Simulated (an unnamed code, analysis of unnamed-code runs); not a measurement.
**Migration in SrClF (P4/nmm): Cu_i hop between interstitial places, charge +1**

Wanted: path and barrier of a jump of Cu in SrClF (P4/nmm) at charge +1. The case: Cu_i hop between interstitial places, in a cell of 48 host atoms with 1 Cu put in.

Method: plane-wave PAW DFT, LDA; nudged elastic band between two relaxed defect structures at fixed charge in a uniform background, in the unnamed code.

Report form: the programs' logs are mostly left out.

### 1. Starting point

The cell holds 49 atoms: 16 Sr, 16 Cl, 16 F and 1 Cu. Its edges and angles: a = 8.036 Å, b = 8.036 Å, c = 13.596 Å, α = 90.0°, β = 90.0°, γ = 90.0°. It derives from SrClF (space group P4/nmm). Nearest the centre at fractional (0.125, 0.125, 0.250): Cu49 at 1.42 Å, Cl4 at 1.72 Å, Cl3 at 1.72 Å, Sr2 at 2.47 Å, Sr1 at 2.47 Å, Cl16 at 3.32 Å, Cl28 at 3.32 Å, Cl27 at 3.32 Å. The cell carries charge +1.

The cell's shortest repeat is 8.0 Å.

### 2. Relaxation of the start point, charge +1

A barrier is counted from a minimum, so both ends are relaxed first. Small random displacements break the symmetry of the ideal sites, so that the defect can distort if it gains by it. The charge of +1 is set by the electron count, and a uniform background keeps the cell neutral.

qp1.start/input.yaml

```yaml
crystal:
  lattice:
    - [8.03625778, 0.0, 0.0]
    - [0.0, 8.03625778, 0.0]
    - [0.0, 0.0, 13.59642757]
  atoms:
    - { symbol: Sr, position: [0.0, 0.25, 0.39902938] }
    - { symbol: Sr, position: [0.25, 0.0, 0.10097062] }
    - { symbol: Cl, position: [0.25, 0.0, 0.32194763] }
    - { symbol: Cl, position: [0.0, 0.25, 0.17805237] }
    - { symbol: F, position: [0.25, 0.25, 0.0] }
    - { symbol: F, position: [0.0, 0.0, 0.0] }
    - { symbol: Sr, position: [0.0, 0.25, 0.89902938] }
    - { symbol: Sr, position: [0.25, 0.0, 0.60097062] }
[... 37 atom lines left out ...]
    - { symbol: Cl, position: [0.5, 0.75, 0.67805237] }
    - { symbol: F, position: [0.75, 0.75, 0.5] }
    - { symbol: F, position: [0.5, 0.5, 0.5] }
    - { symbol: Cu, position: [0.25, 0.25, 0.25] }
total_charge: 1
basis:
  ecutwfc: 420
  xc_grid: 2
hamiltonian:
  xc: lda
kpoints:
  mp_grid: { grid: [1, 1, 1] }
scf:
  occupations: { method: fixed }
  max_iter: 150
output:
  forces: true
relax:
  f_tol: 0.02
  max_steps: 70
  random_displacement: { amplitude: 0.03, seed: 1244 }
```

Run with:

```sh
dft run input.yaml --threads 4 --pin off --max-ram 7536MiB --backend cpu --events-out ev --progress --plain --runs-dir out
```

Elapsed: 17 s, on 4 threads of Intel Xeon 6975P-C (Granite Rapids), shared host; peak memory 0.92 GiB.

Step by step:

```tsv
step	energy less that of the first step (eV)	largest force component (eV/Å)
1	0.0000	1.5481
2	-0.5756	0.6633
3	-0.7100	0.2604
4	-0.7488	0.0391
5	-0.7507	0.0031
```

The atoms that moved most (Å, from the sites as typed, ahead of the random displacement, the mean shift of all atoms taken out):

```tsv
atom	dx	dy	dz	length
Sr14	0.000	0.069	-0.164	0.177
Sr25	0.069	0.000	0.163	0.177
Sr1	-0.069	0.000	0.163	0.177
Sr2	0.000	-0.069	-0.163	0.177
F17	0.000	0.000	-0.117	0.117
F35	0.000	0.000	0.116	0.116
Sr19	-0.023	0.000	-0.077	0.081
Sr44	0.000	0.023	0.077	0.081
```

Neighbours of Cu49 at the end:

```tsv
atom	distance (Å)
Cl28	2.226
Cl4	2.226
Cl15	2.226
Cl3	2.226
Sr14	3.018
Sr2	3.019
Sr25	3.019
Sr1	3.019
```

This step gave:

| Quantity | Value |
| --- | --- |
| free energy | -91191.9786 eV |
| r.m.s. move of the farther half of the atoms | 0.04279 Å |
| largest move from the ideal geometry of this structure, a common shift of the far atoms taken out | 0.1775 Å |

The relaxation gained 0.751 eV and ended with a largest force component of 0.0031 eV/Å.

### 3. Relaxation of the end point, charge +1

The end point is relaxed in the same cell and settings, so that the two energies compare. Atoms more than 3.2 Å from the middle of the hop start where the first relaxation left them, the nearer ones on or close to their ideal places, with small random displacements.

qp1.end/input.yaml

```yaml
crystal:
  lattice:
    - [8.03625778, 0.0, 0.0]
    - [0.0, 8.03625778, 0.0]
    - [0.0, 0.0, 13.59642757]
  atoms:
    - { symbol: Sr, position: [0.0, 0.25, 0.39902938] }
    - { symbol: Sr, position: [0.25, 0.0, 0.10097062] }
    - { symbol: Cl, position: [0.25, 0.0, 0.32194763] }
    - { symbol: Cl, position: [0.0, 0.25, 0.17805237] }
    - { symbol: F, position: [0.24951492, 0.24951202, -0.00172162] }
[... 5 atom lines left out ...]
    - { symbol: F, position: [0.2495144, 0.24953505, 0.50173866] }
    - { symbol: F, position: [-0.00238462, -0.00350433, 0.50236401] }
[... 2 atom lines left out ...]
    - { symbol: Cl, position: [0.24951298, 0.49557904, 0.32518158] }
    - { symbol: Cl, position: [0.00437863, 0.74951788, 0.17848897] }
[... 10 atom lines left out ...]
    - { symbol: Cl, position: [0.74952112, 0.00439766, 0.32149701] }
    - { symbol: Cl, position: [0.49558368, 0.24953096, 0.17481829] }
[... 20 atom lines left out ...]
    - { symbol: Cu, position: [0.0, 0.0, 0.25] }
total_charge: 1
basis:
  ecutwfc: 420
  xc_grid: 2
hamiltonian:
  xc: lda
kpoints:
  mp_grid: { grid: [1, 1, 1] }
scf:
  occupations: { method: fixed }
  max_iter: 150
output:
  forces: true
relax:
  f_tol: 0.02
  max_steps: 70
  random_displacement: { amplitude: 0.01, seed: 1244 }
```

It took 12 s on 4 threads; peak memory 0.94 GiB; 43 s of CPU time.

The steps of the relaxation:

```tsv
step	energy less that of the first step (eV)	largest force component (eV/Å)
1	0.0000	1.2939
2	-0.4961	0.7135
3	-0.6728	0.1455
4	-0.6881	0.0467
5	-0.6901	0.0059
```

The atoms that moved most (Å, from the sites as typed, ahead of the random displacement):

```tsv
atom	dx	dy	dz	length
Sr1	-0.003	0.067	0.165	0.178
Sr2	0.067	-0.003	-0.165	0.178
Sr13	0.045	-0.068	0.141	0.163
Sr26	-0.068	0.046	-0.141	0.163
Sr14	0.046	-0.068	0.138	0.161
Sr25	-0.068	0.046	-0.138	0.160
F29	-0.014	0.026	-0.091	0.096
F23	0.026	-0.014	0.091	0.095
```

Neighbours of Cu49 at the end:

```tsv
atom	distance (Å)
Cl4	2.225
Cl27	2.226
Cl3	2.226
Cl16	2.226
Sr26	3.020
Sr1	3.020
Sr13	3.020
Sr2	3.021
```

Read from the output:

```
free energy                                                                                       : -91191.9785 eV
r.m.s. move of the farther half of the atoms                                                      : 0.04337 Å
largest move from the ideal geometry of this structure, a common shift of the far atoms taken out : 0.1794 Å
```

The relaxation gained 0.690 eV and ended with a largest force component of 0.0059 eV/Å. The end lies within 1 meV of the start.

### 4. Nudged elastic band, charge +1

5 movable images are laid between the ends on straight lines. Each image feels the true force across the path and a spring force along it. The highest image is set to climb to the top of the path.

This step: plane-wave PAW DFT, LDA; nudged elastic band between two relaxed defect structures at fixed charge in a uniform background.

qp1.neb/input.yaml

```yaml
crystal:
  lattice:
    - [8.03625778, 0.0, 0.0]
    - [0.0, 8.03625778, 0.0]
    - [0.0, 0.0, 13.59642757]
  atoms:
    - { symbol: Sr, position: [-0.00798691, 0.24966774, 0.41099021] }
    - { symbol: Sr, position: [0.25054986, -0.00892681, 0.08892435] }
    - { symbol: Cl, position: [0.25057687, 0.00365668, 0.32512273] }
    - { symbol: Cl, position: [0.0045348, 0.24964425, 0.17477978] }
    - { symbol: F, position: [0.25056048, 0.24963793, -0.00176735] }
    - { symbol: F, position: [-0.00247312, -0.00226927, -0.00241838] }
    - { symbol: Sr, position: [-0.00086669, 0.24964455, 0.89688887] }
    - { symbol: Sr, position: [0.25057075, -0.00176865, 0.60302851] }
    - { symbol: Cl, position: [0.25057411, 0.00095153, 0.82224028] }
    - { symbol: Cl, position: [0.00187325, 0.24964448, 0.67768029] }
    - { symbol: F, position: [0.25055995, 0.24966096, 0.50169293] }
    - { symbol: F, position: [-0.00133907, -0.00337842, 0.50231828] }
    - { symbol: Sr, position: [-0.00494515, 0.74966269, 0.40078146] }
    - { symbol: Sr, position: [0.25055333, 0.50821746, 0.08889479] }
    - { symbol: Cl, position: [0.25055853, 0.49570495, 0.32513584] }
    - { symbol: Cl, position: [0.00542418, 0.74964379, 0.17844323] }
    - { symbol: F, position: [0.25054095, 0.74965527, -0.00861951] }
    - { symbol: F, position: [-0.00249937, 0.50155141, -0.00240968] }
    - { symbol: Sr, position: [-0.00230984, 0.74964394, 0.89329702] }
    - { symbol: Sr, position: [0.25058019, 0.50107824, 0.60302834] }
    - { symbol: Cl, position: [0.25055902, 0.49831264, 0.8222631] }
    - { symbol: Cl, position: [0.00209285, 0.74966103, 0.67751937] }
    - { symbol: F, position: [0.2505793, 0.7496646, 0.49573732] }
    - { symbol: F, position: [-0.00133944, 0.50269821, 0.50232235] }
    - { symbol: Sr, position: [0.50913323, 0.24965183, 0.41099566] }
    - { symbol: Sr, position: [0.75056203, -0.00588247, 0.09911553] }
    - { symbol: Cl, position: [0.75056667, 0.00452357, 0.32145127] }
    - { symbol: Cl, position: [0.49662924, 0.24965687, 0.17477256] }
    - { symbol: F, position: [0.75054747, 0.24964015, 0.00417807] }
    - { symbol: F, position: [0.50357744, -0.00228387, -0.00240399] }
    - { symbol: Sr, position: [0.5019854, 0.24963146, 0.89687939] }
    - { symbol: Sr, position: [0.75057146, -0.00320897, 0.60660155] }
    - { symbol: Cl, position: [0.75053225, 0.00115899, 0.82239415] }
    - { symbol: Cl, position: [0.49928665, 0.2496593, 0.67765047] }
    - { symbol: F, position: [0.75057934, 0.2496718, 0.50851434] }
    - { symbol: F, position: [0.50248534, -0.00339649, 0.50232026] }
    - { symbol: Sr, position: [0.50611247, 0.74965689, 0.40077532] }
    - { symbol: Sr, position: [0.75055458, 0.50518455, 0.09912157] }
    - { symbol: Cl, position: [0.75056899, 0.49481585, 0.32145201] }
    - { symbol: Cl, position: [0.49569106, 0.74963716, 0.17844381] }
    - { symbol: F, position: [0.7505695, 0.74965665, -0.00165765] }
    - { symbol: F, position: [0.50360444, 0.50156116, -0.00241181] }
    - { symbol: Sr, position: [0.50342356, 0.74964998, 0.89330302] }
    - { symbol: Sr, position: [0.75057321, 0.50253123, 0.60660488] }
    - { symbol: Cl, position: [0.75055875, 0.49813006, 0.82240652] }
    - { symbol: Cl, position: [0.49906524, 0.74963326, 0.6775223] }
    - { symbol: F, position: [0.75059499, 0.7496588, 0.50155288] }
    - { symbol: F, position: [0.50249601, 0.50269883, 0.50230549] }
    - { symbol: Cu, position: [0.25059653, 0.24970693, 0.24991856] }
total_charge: 1
basis:
  ecutwfc: 420
  xc_grid: 2
hamiltonian:
  xc: lda
kpoints:
  mp_grid: { grid: [1, 1, 1] }
scf:
  occupations: { method: fixed }
  max_iter: 150
output:
  forces: true
neb:
  images: 5
  f_tol: 0.05
  climbing: true
  initial_path: linear
  max_iterations: 45
  order_check: false
  optimiser: fire
  final_atoms:
    - { symbol: Sr, position: [0.0014929, 0.25920989, 0.41114747] }
    - { symbol: Sr, position: [0.26012349, 0.00057905, 0.08876319] }
    - { symbol: Cl, position: [0.24737705, 0.00056761, 0.32524533] }
    - { symbol: Cl, position: [0.00148308, 0.24648034, 0.17465834] }
    - { symbol: F, position: [0.25342273, 0.25365357, -0.00251252] }
[... 5 atom lines left out ...]
    - { symbol: F, position: [0.25456839, 0.25250731, 0.50242248] }
    - { symbol: F, position: [0.00148675, 0.00057568, 0.50182026] }
[... 2 atom lines left out ...]
    - { symbol: Cl, position: [0.24654738, 0.50055997, 0.32151706] }
    - { symbol: Cl, position: [0.00148257, 0.75466567, 0.17467137] }
[... 10 atom lines left out ...]
    - { symbol: Cl, position: [0.7555687, 0.00056196, 0.32524201] }
    - { symbol: Cl, position: [0.50147705, 0.24562844, 0.17839203] }
[... 20 atom lines left out ...]
    - { symbol: Cu, position: [0.00147122, 0.00059271, 0.24995009] }
```

Run time: 8.3 min. Hardware: 4 threads; peak memory 2.9 GiB.

The path, image by image:

```tsv
image	path (Å)	energy (eV)	Cu49: x, y, z (Å)
0	0.000	0.0000	2.014, 2.007, 3.398
1	0.540	0.1644	1.737, 1.730, 3.398
2	1.085	0.6224	1.387, 1.379, 3.398
3	1.633	0.8533	1.013, 1.006, 3.398
4	2.180	0.6231	0.640, 0.632, 3.398
5	2.725	0.1653	0.289, 0.282, 3.398
6	3.264	0.0000	0.012, 0.005, 3.398
```

This step gave:

- free energy: -91191.1252 eV
- barrier forward: 0.8533 eV
- barrier backward: 0.8533 eV
- end less start: 4.04e-5 eV
- hop length: 2.831 Å

Track of the atom that was set to move:

```tsv
image	x (Å)	y (Å)	z (Å)	nearest neighbour	distance (Å)
0	2.014	2.007	3.398	Cl	2.226
1	1.737	1.73	3.398	Cl	2.152
2	1.387	1.379	3.398	Cl	2.065
3	1.013	1.006	3.398	Cl	2.028
4	0.64	0.632	3.398	Cl	2.064
5	0.289	0.282	3.398	Cl	2.152
6	0.012	0.005	3.398	Cl	2.225
```

The band met its tolerance of 0.05 eV/Å after 34 iterations, with image 3 on top (the start counts as 0). Cu49, which moves farthest between the ends, has 4 Cl at 2.23 Å nearest at the start and 2 Cl at 2.03 Å at the top.

### 5. Single point at the top of the path, LDA

A single point at the top of the band gives the levels near the gap and the populations there.

This step: plane-wave PAW DFT, LDA; single point of a defect supercell on a structure of the LDA path.

qp1.top.probe/input.yaml

```yaml
crystal:
  lattice:
    - [8.03625778, 0.0, 0.0]
    - [0.0, 8.03625778, 0.0]
    - [0.0, 0.0, 13.59642757]
  atoms:
    - { symbol: Sr, position: [-0.00983281, 0.26097768, 0.42328938] }
    - { symbol: Sr, position: [0.26188561, -0.01075493, 0.07661824] }
    - { symbol: Cl, position: [0.26758296, -0.01643924, 0.34081853] }
    - { symbol: Cl, position: [-0.01553463, 0.26666597, 0.15908544] }
[... 1 atom line left out ...]
    - { symbol: F, position: [-0.00135328, -0.00038671, -0.00330381] }
[... 4 atom lines left out ...]
    - { symbol: F, position: [0.25340987, 0.25061184, 0.50320777] }
    - { symbol: F, position: [0.00053521, -0.00226209, 0.50321004] }
[... 2 atom lines left out ...]
    - { symbol: Cl, position: [0.24255509, 0.48724292, 0.32216698] }
    - { symbol: Cl, position: [0.0094952, 0.76298145, 0.17773848] }
[... 10 atom lines left out ...]
    - { symbol: Cl, position: [0.76389881, 0.00858332, 0.32216826] }
    - { symbol: Cl, position: [0.48815594, 0.24164004, 0.17773919] }
[... 20 atom lines left out ...]
    - { symbol: Cu, position: [0.12604108, 0.12512816, 0.2499536] }
total_charge: 1
basis:
  ecutwfc: 420
  xc_grid: 2
hamiltonian:
  xc: lda
kpoints:
  mp_grid: { grid: [1, 1, 1] }
scf:
  occupations: { method: fixed }
  max_iter: 150
output:
  forces: true
  eigenvalues: true
  eigenstates: { localisation: true }
  populations: true
  write_density: true
  write_potential: true
  volumetric_format: npy
  elf: true
checkpoint:
  write: "../qp1.top.probe.run"
  compress: false
  write_wavefunctions: false
  write_every: 100000
```

Wall time 5.1 s (4 threads); peak memory 1 GiB; 18 s of CPU time.

Numbers from this step:

```
free energy : -91191.1252 eV
```

From eigenstates.tsv, first k-point; energies on the run's zero. The participation number counts the atoms that a state is spread over, of 49; bands count from 0.

```tsv
spin	band	energy (eV)	occupation	participation	largest share on	share
both	195	5.434	2.00	18.9	Cl9	0.09
both	196	5.505	2.00	9.2	Cl9	0.15
both	197	5.522	2.00	8.6	Cl21	0.16
both	198	5.543	2.00	2.2	Cu49	0.65
both	199	5.580	2.00	3.0	Cu49	0.52
both	200	5.802	2.00	3.0	Cu49	0.56
both	201	10.735	0.00	6.1	Cu49	0.35
both	202	10.798	0.00	27.0	Cu49	0.12
both	203	10.931	0.00	6.1	Cu49	0.34
both	204	11.543	0.00	27.9	Cu49	0.11
both	205	11.909	0.00	34.6	Cl39	0.07
```

Under LDA at the zone centre alone, the highest filled state is spread over 3 of 49 atoms, and the lowest empty one, 4.93 eV above it, is spread over 6 of 49 atoms.

Löwdin populations of the atoms near the centre, and their excess over far atoms of the same element, which can also hold differences between inequivalent host sites (the log counts sites from 0):

```tsv
atom	distance from the centre (Å)	electrons	excess
Cu49	0.01	18.531	-
Cl4	2.02	7.496	-0.191
Cl3	2.03	7.496	-0.191
Sr1	2.81	8.305	-0.010
Sr2	2.82	8.305	-0.010
Cl27	3.20	7.687	0.000
Cl16	3.21	7.687	0.000
Cl15	3.21	7.687	0.000
```

ELF in the ac plane at fractional y = 0.125, through the centre, with atoms of Cu within 0.45 Å of it. It is the smooth field of the valence electrons, not physical close to the nuclei.

Ten even steps from '_' (0.02) to '@' (0.84), each cell a mean:
```
....____..::::______..::..____..--::______..
--..________________::::..______________..::
**==....--++==::__::++**==..__--++==::__::**
--..__==%%@@@@##::__::--..__==%%@@@@##::__::
____..++%%@@@@##--________..++%%@@@@%%==____
::..__..==****--____::::..__..++##**==..__..
%%**--__________..++%%%%##--____..____..==##
@@@@**..________--%%@@@@@@**..________--##@@
%%##--__::++==....++%%%%##--__--++==....++%%
::..____--****::____::::..____==**++::__..::
..________....__________________....________
--::____..--::..____----::____::--::______::
..______..::::______....______..::..______..
--..______________..----::______________..--
--..__..--==++--__::++##==..__==****==....::
____..::==####**::__..::..__==%%@@@@%%++..__
..::::::::--++==..________..++@@@@@@@@**..__
..--####--......__..----..__..++####++::__..
..::++++--....__--##%%%%##--____....____..::
++::..::....__..**@@@@@@@@**..________::++**
##++::____..____--##@@@@##--__::==--....++##
::..____..====..__..----::__..==##**::__..--
________..::::..______________..::..________
==::____......______::--::____..::::____..--
```
Columns run along a (8.0 Å), rows up along c (13.6 Å). Atoms in or near the plane, at fractional coordinates: Cu at (0.13, 0.25).

Electrostatic potential energy in the ac plane at fractional y = 0.125, through the centre, with atoms of Cu within 0.45 Å of it. With pseudopotentials it is smooth inside the atoms' cores, unlike the true potential.

Ten even steps from '_' (-2 eV) to '@' (12 eV), each cell a mean:
```
####%%@@@@%%@@@@%%%%######%%@@@@@@@@@@@@%%##
::==**%%@@@@@@@@##++--::==**%%@@@@@@@@##++--
__::++##%%@@@@%%##==..__::++##%%@@@@%%##==..
==++##%%##****####**====++##%%##****####**==
%%%%@@%%##**##%%@@%%%%%%%%%%%%##****%%@@%%%%
@@@@@@@@@@@@@@@@@@@@@@@@@@@@@@@@@@@@@@@@@@@@
%%@@@@@@@@@@@@@@@@@@%%%%%%@@@@@@@@@@@@@@@@%%
++##%%%%######%%%%##**++##%%%%##**####%%%%**
##%%%%**==::--++##%%####%%%%**==::--++##%%##
@@@@%%++::__..--**%%@@@@@@%%++::__..==##%%@@
@@@@%%##++====**%%@@@@@@@@@@##++==++**%%@@@@
%%%%@@%%%%##%%%%@@@@@@@@@@@@@@%%##%%%%%%%%%%
++**%%@@@@@@@@@@%%%%##**##%%@@@@@@@@@@%%**++
::==**%%@@@@@@%%##++::..--**%%@@@@@@%%##==::
--++**%%%%%%%%%%**==..__::++##%%%%%%%%##++--
********##****####**++==++##%%##++++##%%##**
**::____::++##%%%%%%%%%%%%@@@@##++++##%%@@%%
::________::##@@@@@@@@@@@@@@@@@@%%%%@@@@@@%%
--________--##@@@@%%####%%@@@@@@@@@@@@@@@@##
**==::::==**##%%%%**====**%%%%########%%%%##
######****++++######****##%%**==::--++######
@@%%%%**==::::==##%%@@@@@@##++::__..--**%%%%
@@@@%%##++----==##%%@@@@@@%%##==--==**##@@@@
@@@@@@%%##****##%%@@@@@@@@@@@@%%####%%@@@@@@
```
Columns run along a (8.0 Å; values clipped at the 3rd and 97th percentile), rows up along c (13.6 Å). Atoms in or near the plane, at fractional coordinates: Cu at (0.13, 0.25).

Valence density in the ac plane at fractional y = 0.125, through the centre, with atoms of Cu within 0.45 Å of it. It is the smooth field of the valence electrons, not physical close to the nuclei.

Values in e/Å³, 13 rows by 16 columns, each cell a mean:
```
 0  0  0  0  0  0  0  0  0  0  0  0  0  0  0  0
 0  0  0  0  0  0  0  0  0  0  0  0  0  0  0  0
 0  0  0  0  0  0  0  0  0  0  0  0  0  0  0  0
 0  0  0  0  0  0  0  0  0  0  0  0  0  0  0  0
 0  0  0  0  0  0  0  0  0  0  0  0  0  0  0  0
 0  0  0  0  0  0  0  0  0  0  0  0  0  0  0  0
 0  0  0  0  0  0  0  0  0  0  0  0  0  0  0  0
 0  0  0  0  0  0  0  0  0  0  0  0  0  0  0  0
 0  0  0  0  0  0  0  0  0  0  0  0  1  0  0  0
 1 14 26  3  0  0  0  0  0  0  0  0  0  0  0  0
 0  2  3  1  0  0  0  1  1  0  0  0  0  0  0  0
 0  0  0  0  0  0  0  0  0  0  0  0  0  0  0  0
 0  0  0  0  0  0  0  0  0  0  0  0  0  0  0  0
```
Columns run along a (8.0 Å), rows up along c (13.6 Å). Atoms in or near the plane, at fractional coordinates: Cu at (0.13, 0.25).

The distance between the highest filled and the lowest empty level goes from 4.02 eV at the start to 4.93 eV at the top.

### 6. Summary of results

```json
{"barrier forward": "0.85 eV", "barrier backward": "0.85 eV", "end less start": "0.00 eV", "hop length": "2.83 Å", "band iterations, as the log counts them": "34"}
```

**Reading.** The top of the band lies 0.85 eV above the start and 0.85 eV above the end, which are alike in energy and neighbours. With an assumed prefactor of 1e13 per second it gives one hop a second along this one path at about 330 K; whether such hops link up through the crystal wasn't checked. At the top Cu49 stands 2.03 Å from its nearest Cl, 0.20 Å closer than at the start. The order of the top as a saddle was not checked for all atoms, so a bent path could be lower. No image-charge correction is applied; it largely cancels along a path if the charge stays localised alike. What this leaves open: sampling at the zone centre alone can move energies of charged and open-shell states by tenths of an eV or more in cells of this size; periodic copies of the defect are only 8.0 Å apart.

[Logs are printed without paths, hosts, clocks, repeated set-up lines and the standing remarks that a program may print on its own settings, such as how far it seeks lower states.]

[Hosts, paths, dates, database ids (printed as entryN), source tags and the programs' standing remarks are cut or masked in the printed files.]
